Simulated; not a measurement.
# CsLuS2: band edges against volume, part 2 of 4

Wanted: the band edges of CsLuS2 over a range of volumes. The cell was relaxed beforehand at this level; its volume lies 3.5 % under that of the starting entry.

DFT PBEsol, scalar-relativistic, plane waves, PAW.

So far. Step 4 (Band mesh and path, band mesh 12×12×12, V/V0 1.06): The path shows an indirect gap of 2.00 eV (valence top at Γ, conduction bottom at F). The least direct gap is 2.67 eV.

## Step 5: Curvature at the band edges, V/V0 1.06

Central differences along 13 directions give the curvature at each extremum. Two step lengths are used, which the caption names.

input.yaml

```yaml
crystal:
  lattice:
    - [2.0163118608, 1.1641181956, 8.0445637253]
    - [-2.0163118608, 1.1641181956, 8.0445637253]
    - [0.0, -2.3282363912, 8.0445637253]
  atoms:
    - { symbol: Cs, position: [1.0, 0.0, 0.0] }
    - { symbol: Lu, position: [0.5, 0.5, 0.5] }
    - { symbol: S, position: [0.7743694124, 0.7743694124, 0.7743694124] }
    - { symbol: S, position: [0.2256305876, 0.2256305876, 0.2256305876] }
kpoints:
  mp_grid: { grid: [9, 9, 9] }
hamiltonian:
  xc: pbesol
scf:
  occupations: { method: gaussian, width: 0.01 }
  n_extra_bands: 10
output:
  eigenvalues: true
  eigenstates:
    kpoints:
      - [0.0, -0.5, -0.5]
      - [0.002567248, -0.502567248, -0.5]
      - [0.001482201, -0.498517799, -0.502964403]
      - [0.010242657, -0.489757343, -0.489757343]
      - [0.002863393, -0.500767244, -0.502096149]
      - [0.000767244, -0.502863393, -0.497903851]
      - [0.00905797, -0.494572666, -0.492757348]
      - [-0.005427334, -0.50905797, -0.507242652]
      [... 151 more points cut here ...]
checkpoint:
  read: start.run
  write: ck
  compress: false
  write_wavefunctions: false
  write_every: 100000
```

Launch:

```bash
> dft run input.yaml --threads 4 --pin off --max-ram 8192MiB --backend cpu --events-out ev --progress --plain --runs-dir out
```

Numbers of over 12 decimals in the logs are rounded to 6 here.

What it wrote:

```text
[...]
Crystal: 4 atoms, lattice volume = 113.294 Å³
Basis set: ecut = 420 eV, 2229 PW (Γ), FFT grids on a1−a3, a2−a3, a3
Bands: 33, of which v1, the nominal top of the filled ones, is band 23 counted from 1 (22 counted from 0)
Symmetry: 12 space group operations
[...]
k-points: 85 of 729
[...]
SCF iter   2: F=-21974.397942 eV  HF=-21974.397942 eV  |F-HF|=3.26e-9  |Δ(HF+E_count)|=   2.49e-7  Δρ=7.23e-7  dr2=3.22e-10  ethr=2.23e-12  ⟨swp⟩=8.0  Hψ=15266  notcnv=0
SCF 1 converged in 2 iterations: F = -21974.397942 eV  dr2 = 3.22e-10
[...]
SCF converged after 2 iterations
Free energy (F): -21974.397942 eV
[...]
Internal energy: -21974.397942 eV  (E = F + TS)
E sigma→0 (E₀):  -21974.397942 eV
Fermi energy:    8.226874 eV
[...]
--- Band table (eV; the first three rows and the last of 85) ---
  k-point 0: bands = [... 19 lower, 5.4945, 7.1023, 7.2109, 7.2109, 9.8772, 10.6656, 10.8588, 10.8588, ... 6 higher]
  k-point 1: bands = [... 19 lower, 5.5415, 6.6473, 7.0532, 7.0640, 10.2203, 10.6652, 11.1278, 11.2364, ... 6 higher]
  k-point 2: bands = [... 19 lower, 5.6532, 5.8009, 6.7245, 6.9187, 10.2704, 10.8543, 11.7084, 11.7787, ... 6 higher]
  k-point 84: bands = [... 19 lower, 5.5621, 6.6585, 6.7544, 7.0085, 10.3014, 10.9290, 11.1661, 11.3250, ... 6 higher]
```

Run time: 8.8 s. Hardware: 4 threads of Arm Neoverse V1, shared host; peak memory 0.58 GiB.

Numbers from this step:

| Item | Value |
| --- | --- |
| gap | 1.995 eV |
| least direct gap at the extrema | 2.664 eV |

Principal masses from central differences at 0.008 and 0.03 1/Å; none where several bands meet, where no mass tensor could be fitted or where the gap at the point is too small for a parabola. Band extrema:

```csv
band,point,k1,k2,k3,valleys in the zone,degeneracy,E - E_VBM (eV),direct gap there (eV),m1 (m_e),m2 (m_e),m3 (m_e),DOS mass of one valley (m_e),conductivity mass (m_e),non-parabolicity (1/eV)
conduction,F,0,-0.5,-0.5,3,1,1.995,2.664,0.281,0.426,1.35,0.545,0.451,-
conduction,Γ,0,0,0,1,1,2.666,2.666,0.385,0.385,0.427,0.399,0.398,-
valence,Γ,0,0,0,1,2,0,2.666,-,-,-,-,-,-
```

Cartesian directions of the cell. Directional masses, by row:

```csv
band,point,branch from the edge,offset from the edge (eV),m along 100 (m_e),m along 010 (m_e),m along 001 (m_e),m along 110 (m_e),m along 101 (m_e),m along 011 (m_e),m along 111 (m_e)
conduction,F,1,0,0.562,0.337,0.526,0.744,0.822,0.482,1.14
conduction,Γ,1,0,0.385,0.385,0.427,0.385,0.405,0.405,0.398
valence,Γ,1,0,0.839,0.84,3.12,0.84,1.35,1.09,1.27
valence,Γ,2,0,0.221,0.221,3.12,0.221,0.41,0.443,0.309
valence,Γ,3,0.1086,4.31,4.31,0.31,4.31,0.58,0.581,0.794
```

Band alignment, in eV, zero at the valence-band maximum:

```csv
,energy (eV)
conduction F,2.00
conduction Γ,2.67
valence Γ,0.00
valence Γ,0.00
valence Γ,-0.11
```

At V/V0 = 1.06 the gap is 1.99 eV, from Γ to F.

## Step 6: Another volume, V/V0 1.03

The next volume of the series.

The cell differs from the one that the last finished run ended in (a 8.375 → 8.311 Å, b 8.375 → 8.311 Å, c 8.375 → 8.311 Å).

input.yaml

```yaml
crystal:
  lattice:
    - [1.9949641242, 1.1517930741, 7.9850765744]
    - [-1.9949641242, 1.1517930741, 7.9850765744]
    - [0.0, -2.3035861483, 7.9850765744]
  atoms:
    - { symbol: Cs, position: [1.0, 0.0, 0.0] }
    - { symbol: Lu, position: [0.5, 0.5, 0.5] }
    - { symbol: S, position: [0.772994733, 0.772994733, 0.772994733] }
    - { symbol: S, position: [0.227005267, 0.227005267, 0.227005267] }
kpoints:
  mp_grid: { grid: [9, 9, 9] }
hamiltonian:
  xc: pbesol
scf:
  occupations: { method: gaussian, width: 0.02 }
output:
  forces: true
  stress: true
  eigenvalues: true
relax:
  adjacent_minimum: "off"
  f_tol: 0.001
  max_steps: 60
  cell: { stress_tol: 0.02, fix: [volume] }
```

What it wrote:

```text
[...]
Crystal: 4 atoms, lattice volume = 110.088 Å³
Basis set: ecut = 420 eV, 2187 PW (Γ), FFT grids on a1−a3, a2−a3, a3, exchange–correlation on 54×54×120 points (8 copies of the dense FFT grid, shifted against one another)
Bands: 28, of which v1, the nominal top of the filled ones, is band 23 counted from 1 (22 counted from 0)
Symmetry: 12 space group operations
[...]
--- Relaxed structure (3 steps of the walk, 2 accepted, 1 SCFs on fresh bases) ---
[...]
cell:  # Å, volume = 110.0880 Å³
    - [1.996503, 1.152681, 7.972774]
    - [-1.996503, 1.152681, 7.972774]
    - [0, -2.305363, 7.972774]
  atoms:
    - { symbol: Cs, position: [1.0, 0.0, 0.0] }
    - { symbol: Lu, position: [0.500000, 0.500000, 0.5] }
    - { symbol: S, position: [0.773681, 0.773681, 0.773681] }
    - { symbol: S, position: [0.226319, 0.226319, 0.226319] }
[key lines of the parts left out:]
SCF converged after 6 iterations
Free energy (F): -21974.435607 eV
Fermi energy:    8.526799 eV
P = ⅓ Tr σ = -1.3091 GPa (-13.091 kbar)
```

Run time: 21 s. Hardware: 4 threads; peak memory 0.6 GiB; 80 s of CPU time.

Relaxation path:

```csv
step,energy less that of the first step (eV),largest force component (eV/Å),pressure (GPa),volume (Å³)
1,0.0000,0.1416,-1.54,110.09
2,0.0017,0.1778,-1.00,110.09
3,-0.0024,0.0004,-1.31,110.09
4*,-0.0024,0.0003,-1.31,110.09
```

Relaxation steps marked * repeat the geometry before them on a plane-wave basis chosen anew for their cell, so energy and pressure can jump there. Relaxation step 2 was tried and not accepted.

Forces are held to the 12 operations that the run works with; a distortion that breaks them can't arise in this run.

```csv
"conventional cell, symmetrised",before,after,change
a (Å),3.990,3.993,+0.1 %
b (Å),3.990,3.993,+0.1 %
c (Å),23.955,23.918,-0.2 %
volume (Å³/atom),27.52,27.52,+0.0 %
```

The atoms that moved most (Å, as changes of fractional coordinates times the final cell):

```csv
atom,dx,dy,dz,length
S3,0.000,0.000,0.016,0.016
S4,0.000,0.000,-0.016,0.016
```

The relaxation ends with a largest force component of 3.5e-4 eV/Å.

## Step 7: Bands over the whole zone, band mesh 12×12×12, V/V0 1.03

input.yaml

```yaml
crystal:
  lattice:
    - [1.9965026724, 1.1526813554, 7.9727743702]
    - [-1.9965026724, 1.1526813554, 7.9727743702]
    - [0.0, -2.3053627108, 7.9727743702]
  atoms:
    - { symbol: Cs, position: [1.0, 0.0, 0.0] }
    - { symbol: Lu, position: [0.5, 0.5, 0.5] }
    - { symbol: S, position: [0.7736807816, 0.7736807816, 0.7736807816] }
    - { symbol: S, position: [0.2263192184, 0.2263192184, 0.2263192184] }
kpoints:
  mp_grid: { grid: [9, 9, 9] }
  band_path:
    path:
      - [[0.0, 0.0, 0.0], [0.5, 0.5, 0.5], [0.81939829, 0.18060171, 0.5]]
      - [[0.5, -0.18060171, 0.18060171], [0.5, 0.0, 0.0], [0.0, 0.0, 0.0], [0.34030086, -0.34030086, 0.0]]
      - [[0.65969914, 0.0, 0.34030086], [0.5, 0.0, 0.5], [0.0, 0.0, 0.0]]
    npoints: 8
hamiltonian:
  xc: pbesol
scf:
  occupations: { method: gaussian, width: 0.01 }
  n_extra_bands: 10
output:
  eigenvalues: true
  boltztrap: { nscf_kmesh: [12, 12, 12] }
checkpoint:
  read: start.run
  write: ck
  compress: false
  write_wavefunctions: false
  write_every: 100000
```

What it wrote:

```text
[...]
Crystal: 4 atoms, lattice volume = 110.088 Å³
Basis set: ecut = 420 eV, 2187 PW (Γ), FFT grids on a1−a3, a2−a3, a3
Bands: 33, of which v1, the nominal top of the filled ones, is band 23 counted from 1 (22 counted from 0)
Symmetry: 12 space group operations
[...]
k-points: 85 of 729
[...]
--- Band table (eV; the first three rows and the last of 85) ---
  k-point 0: bands = [... 19 lower, 5.7896, 7.4390, 7.5441, 7.5441, 10.2702, 11.0731, 11.1871, 11.1871, ... 6 higher]
  k-point 1: bands = [... 19 lower, 5.8384, 6.9618, 7.3796, 7.3847, 10.6037, 11.0158, 11.4667, 11.6326, ... 6 higher]
  k-point 2: bands = [... 19 lower, 5.9525, 6.0901, 7.0404, 7.2135, 10.5727, 11.2568, 12.0669, 12.1371, ... 6 higher]
  k-point 84: bands = [... 19 lower, 5.8611, 6.9706, 7.0740, 7.3303, 10.6542, 11.3091, 11.5066, 11.6896, ... 6 higher]
[key lines of the parts left out:]
SCF converged after 2 iterations
Free energy (F): -21974.435633 eV
Fermi energy:    8.526890 eV
```

Wall time 11 s (4 threads); peak memory 0.6 GiB.

Electronic bands along the path, in eV, zero at the Fermi level of the run; v1 is the highest filled band, c1 the lowest empty one:

```csv
point,v4,v3,v2,v1,c1,c2,c3,c4
Γ,-2.74,-1.09,-0.98,-0.98,1.74,2.55,2.66,2.66
halfway,-2.72,-1.48,-1.02,-1.02,1.97,2.64,2.70,2.70
T,-2.70,-1.89,-1.07,-1.07,2.14,2.66,2.74,2.74
halfway,-2.58,-2.34,-1.84,-1.36,2.34,2.42,3.86,3.99
H2,-3.21,-2.42,-2.25,-2.16,2.61,3.60,3.72,4.45
jump to H0,-3.21,-2.42,-2.25,-2.16,2.61,3.60,3.72,4.45
halfway,-2.64,-2.62,-2.15,-2.03,2.37,2.92,3.73,3.80
L,-2.42,-2.23,-2.22,-1.95,1.66,2.07,4.00,4.16
halfway,-2.56,-2.54,-1.57,-1.38,1.96,2.73,3.66,3.69
Γ,-2.74,-1.09,-0.98,-0.98,1.74,2.55,2.66,2.66
halfway,-2.79,-2.50,-2.00,-1.48,2.75,2.82,3.35,3.57
S0,-3.20,-2.41,-2.29,-2.12,2.62,3.61,3.74,4.37
jump to S2,-3.20,-2.41,-2.29,-2.12,2.62,3.61,3.74,4.37
halfway,-2.86,-2.42,-2.28,-1.92,1.67,3.51,3.99,4.20
F,-2.77,-2.54,-1.81,-1.67,0.94,3.03,4.01,4.50
halfway,-2.56,-2.52,-1.62,-1.58,1.97,2.91,3.48,3.67
Γ,-2.74,-1.09,-0.98,-0.98,1.74,2.55,2.66,2.66
```

On this path the gap is indirect, 1.93 eV, with the valence top at Γ and the conduction bottom at F. The least direct gap is 2.62 eV.

## Step 8: Effective masses, V/V0 1.03

input.yaml, the sections that differ from step 7:

```yaml
kpoints:
  mp_grid: { grid: [9, 9, 9] }
output:
  eigenvalues: true
  eigenstates:
    kpoints:
      - [0.0, -0.5, -0.5]
      - [0.002542026, -0.502542026, -0.5]
      - [0.001467639, -0.498532361, -0.502935279]
      - [0.010151252, -0.489848748, -0.489848748]
      - [0.002835262, -0.500759706, -0.502075556]
      - [0.000759706, -0.502835262, -0.497924444]
      - [0.008975503, -0.494619465, -0.492821981]
      - [-0.005380535, -0.508975503, -0.507178019]
      [... 151 more points cut here ...]
# crystal, hamiltonian, scf, checkpoint: as in step 7
```

What it wrote:

```text
[...]
Crystal: 4 atoms, lattice volume = 110.088 Å³
Basis set: ecut = 420 eV, 2187 PW (Γ), FFT grids on a1−a3, a2−a3, a3
Bands: 33, of which v1, the nominal top of the filled ones, is band 23 counted from 1 (22 counted from 0)
Symmetry: 12 space group operations
[...]
k-points: 85 of 729
[...]
--- Band table (eV; the first three rows and the last of 85) ---
  k-point 0: bands = [... 19 lower, 5.7896, 7.4390, 7.5441, 7.5441, 10.2702, 11.0731, 11.1871, 11.1871, ... 6 higher]
  k-point 1: bands = [... 19 lower, 5.8384, 6.9618, 7.3796, 7.3847, 10.6037, 11.0158, 11.4667, 11.6326, ... 6 higher]
  k-point 2: bands = [... 19 lower, 5.9525, 6.0901, 7.0404, 7.2135, 10.5727, 11.2568, 12.0669, 12.1371, ... 6 higher]
  k-point 84: bands = [... 19 lower, 5.8611, 6.9706, 7.0740, 7.3303, 10.6542, 11.3091, 11.5066, 11.6896, ... 6 higher]
[key lines of the parts left out:]
SCF converged after 2 iterations
Free energy (F): -21974.435633 eV
Fermi energy:    8.526890 eV
```

Elapsed: 9 s, on 4 threads; peak memory 0.57 GiB.

Principal masses from central differences at 0.008 and 0.03 1/Å; none where several bands meet, where no mass tensor could be fitted or where the gap at the point is too small for a parabola. Band extrema:

```csv
band,point,k1,k2,k3,valleys in the zone,degeneracy,E - E_VBM (eV),direct gap there (eV),m1 (m_e),m2 (m_e),m3 (m_e),DOS mass of one valley (m_e),conductivity mass (m_e),non-parabolicity (1/eV)
conduction,F,0,-0.5,-0.5,3,1,1.927,2.619,0.27,0.417,1.33,0.531,0.438,-
conduction,Γ,0,0,0,1,1,2.726,2.726,0.401,0.401,0.457,0.419,0.418,-
valence,Γ,0,0,0,1,2,0,2.726,-,-,-,-,-,-
```

At V/V0 = 1.03 the gap is 1.93 eV, from Γ to F, against 1.99 eV (Γ to F) at 1.06.

## Step 9: Another volume, V/V0 0.97

The next volume of the series.

The cell differs from the one that the last finished run ended in (a 8.299 → 8.146 Å, b 8.299 → 8.146 Å, c 8.299 → 8.146 Å).

input.yaml

```yaml
crystal:
  lattice:
    - [1.9554494487, 1.1289792656, 7.8269144774]
    - [-1.9554494487, 1.1289792656, 7.8269144774]
    - [0.0, -2.2579585313, 7.8269144774]
  atoms:
    - { symbol: Cs, position: [1.0, 0.0, 0.0] }
    - { symbol: Lu, position: [0.5, 0.5, 0.5] }
    - { symbol: S, position: [0.772994733, 0.772994733, 0.772994733] }
    - { symbol: S, position: [0.227005267, 0.227005267, 0.227005267] }
kpoints:
  mp_grid: { grid: [9, 9, 9] }
hamiltonian:
  xc: pbesol
scf:
  occupations: { method: gaussian, width: 0.02 }
output:
  forces: true
  stress: true
  eigenvalues: true
  write_density: true
  write_potential: true
  elf: true
  volumetric_format: npy
relax:
  adjacent_minimum: "off"
  f_tol: 0.001
  max_steps: 60
  cell: { stress_tol: 0.02, fix: [volume] }
```

What it wrote:

```text
[...]
Crystal: 4 atoms, lattice volume = 103.675 Å³
Basis set: ecut = 420 eV, 2055 PW (Γ), FFT grids on a1−a2, a2, −a2+a3, exchange–correlation on 54×120×54 points (8 copies of the dense FFT grid, shifted against one another)
Bands: 28, of which v1, the nominal top of the filled ones, is band 23 counted from 1 (22 counted from 0)
Symmetry: 12 space group operations
[...]
--- Relaxed structure (4 steps of the walk, 3 accepted, 1 SCFs on fresh bases) ---
[...]
cell:  # Å, volume = 103.6751 Å³
    - [1.953570, 1.127894, 7.841979]
    - [-1.953570, 1.127894, 7.841979]
    - [0, -2.255789, 7.841979]
  atoms:
    - { symbol: Cs, position: [1.000000, 0.0, 0.0] }
    - { symbol: Lu, position: [0.500000, 0.500000, 0.500000] }
    - { symbol: S, position: [0.772322, 0.772322, 0.772322] }
    - { symbol: S, position: [0.227678, 0.227678, 0.227678] }
[key lines of the parts left out:]
SCF converged after 5 iterations
Free energy (F): -21974.434040 eV
Fermi energy:    9.188513 eV
P = ⅓ Tr σ = 1.5408 GPa (15.408 kbar)
```

Elapsed: 27 s, on 4 threads; peak memory 0.6 GiB; 1.7 min of CPU time.

The steps of the relaxation:

```csv
step,energy less that of the first step (eV),largest force component (eV/Å),pressure (GPa),volume (Å³)
1,0.0000,0.1549,1.80,103.68
2,0.0027,0.2185,1.18,103.68
3,-0.0026,0.0010,1.54,103.68
4,-0.0026,0.0000,1.54,103.68
5*,-0.0026,0.0000,1.54,103.68
```

Relaxation steps marked * repeat the geometry before them on a plane-wave basis chosen anew for their cell, so energy and pressure can jump there. Relaxation step 2 was tried and not accepted.

Forces are held to the 12 operations that the run works with; a distortion that breaks them can't arise in this run.

```csv
"conventional cell, symmetrised",before,after,change
a (Å),3.911,3.907,-0.1 %
b (Å),3.911,3.907,-0.1 %
c (Å),23.481,23.526,+0.2 %
volume (Å³/atom),25.92,25.92,-0.0 %
```

The atoms that moved most (Å, as changes of fractional coordinates times the final cell):

```csv
atom,dx,dy,dz,length
S4,0.000,0.000,0.016,0.016
S3,0.000,0.000,-0.016,0.016
```

Final coordinates:

```xyz
4
Lattice="1.9536 1.1279 7.8420 -1.9536 1.1279 7.8420 0.0000 -2.2558 7.8420" Properties=species:S:1:pos:R:3 pbc="T T T"
Cs    1.9536    1.1279    7.8420
Lu    0.0000    0.0000   11.7630
S     0.0000    0.0000   18.1696
S     0.0000    0.0000    5.3563
```

The relaxation ends with a largest force component of 3.0e-5 eV/Å.

## Step 10: Bands over the whole zone, band mesh 12×12×12, V/V0 0.97

input.yaml

```yaml
crystal:
  lattice:
    - [1.9535702757, 1.1278943245, 7.8419794086]
    - [-1.9535702757, 1.1278943245, 7.8419794086]
    - [0.0, -2.2557886491, 7.8419794086]
  atoms:
    - { symbol: Cs, position: [1.0, 0.0, 0.0] }
    - { symbol: Lu, position: [0.5, 0.5, 0.5] }
    - { symbol: S, position: [0.7723222525, 0.7723222525, 0.7723222525] }
    - { symbol: S, position: [0.2276777475, 0.2276777475, 0.2276777475] }
kpoints:
  mp_grid: { grid: [9, 9, 9] }
  band_path:
    path:
      - [[0.0, 0.0, 0.0], [0.5, 0.5, 0.5], [0.81954238, 0.18045762, 0.5]]
      - [[0.5, -0.18045762, 0.18045762], [0.5, 0.0, 0.0], [0.0, 0.0, 0.0], [0.34022881, -0.34022881, 0.0]]
      - [[0.65977119, 0.0, 0.34022881], [0.5, 0.0, 0.5], [0.0, 0.0, 0.0]]
    npoints: 8
hamiltonian:
  xc: pbesol
scf:
  occupations: { method: gaussian, width: 0.01 }
  n_extra_bands: 10
output:
  eigenvalues: true
  boltztrap: { nscf_kmesh: [12, 12, 12] }
checkpoint:
  read: start.run
  write: ck
  compress: false
  write_wavefunctions: false
  write_every: 100000
```

What it wrote:

```text
[...]
Warning: checkpoint.read: basis.fft_grid_basis: the saved state records [[1, -1, 0], [0, 1, 0], [0, -1, 1]]; without it this run's FFT boxes would lie on [[1, 0, -1], [0, 1, -1], [0, 0, 1]]; this run lays them on the saved basis, on which the saved density and orbitals are stored
[...]
Crystal: 4 atoms, lattice volume = 103.675 Å³
Basis set: ecut = 420 eV, 2043 PW (Γ), FFT grids on a1−a2, a2, −a2+a3
[...]
--- Band table (eV; the first three rows and the last of 85) ---
  k-point 0: bands = [... 19 lower, 6.4515, 8.1854, 8.2908, 8.2908, 11.0627, 11.9136, 11.9136, 12.0152, ... 6 higher]
  k-point 1: bands = [... 19 lower, 6.5046, 7.6636, 8.0965, 8.1105, 11.3776, 11.7934, 12.2169, 12.5370, ... 6 higher]
  k-point 2: bands = [... 19 lower, 6.6237, 6.7367, 7.7472, 7.8679, 11.2309, 12.1044, 12.8587, 12.9119, ... 6 higher]
  k-point 84: bands = [... 19 lower, 6.5316, 7.6649, 7.7873, 8.0515, 11.4032, 12.1247, 12.2600, 12.4802, ... 6 higher]
[key lines of the parts left out:]
SCF converged after 2 iterations
Free energy (F): -21974.434070 eV
Fermi energy:    9.188611 eV
```

It took 11 s on 4 threads; peak memory 0.59 GiB.

Electronic bands along the path, in eV, zero at the Fermi level of the run; v1 is the highest filled band, c1 the lowest empty one:

```csv
point,v4,v3,v2,v1,c1,c2,c3,c4
Γ,-2.74,-1.00,-0.90,-0.90,1.87,2.73,2.73,2.83
halfway,-2.71,-1.42,-0.95,-0.95,2.09,2.77,2.77,2.89
T,-2.69,-1.88,-1.00,-1.00,2.28,2.80,2.82,2.82
halfway,-2.55,-2.33,-1.83,-1.37,2.37,2.49,4.05,4.30
H2,-3.22,-2.52,-2.30,-2.17,2.76,3.71,3.85,4.68
jump to H0,-3.22,-2.52,-2.30,-2.17,2.76,3.71,3.85,4.68
halfway,-2.72,-2.62,-2.21,-2.03,2.40,3.02,3.96,3.97
L,-2.45,-2.30,-2.26,-1.89,1.60,2.08,4.20,4.49
halfway,-2.58,-2.54,-1.53,-1.40,1.95,2.88,3.78,3.83
Γ,-2.74,-1.00,-0.90,-0.90,1.87,2.73,2.73,2.83
halfway,-2.86,-2.47,-2.05,-1.48,2.80,2.88,3.48,3.81
S0,-3.21,-2.50,-2.36,-2.13,2.77,3.71,3.87,4.59
jump to S2,-3.21,-2.50,-2.36,-2.13,2.77,3.71,3.87,4.59
halfway,-2.95,-2.46,-2.30,-1.92,1.67,3.71,4.19,4.41
F,-2.94,-2.59,-1.71,-1.64,0.86,3.20,4.25,4.74
halfway,-2.60,-2.50,-1.64,-1.59,1.98,2.98,3.64,3.82
Γ,-2.74,-1.00,-0.90,-0.90,1.87,2.73,2.73,2.83
```

On this path the gap is indirect, 1.75 eV, with the valence top at Γ and the conduction bottom at F. The least direct gap is 2.50 eV.

[end of part 2 of 4]

[Launcher and loader lines and one remark on files are left out of these logs.]

[Logs are printed without paths, hosts, clocks, repeated set-up lines and the standing remarks that a program may print on its own settings, such as how far it seeks lower states.]

[Hosts, paths, dates, database ids (printed as entryN), source tags and the programs' standing remarks are cut or masked in the printed files.]
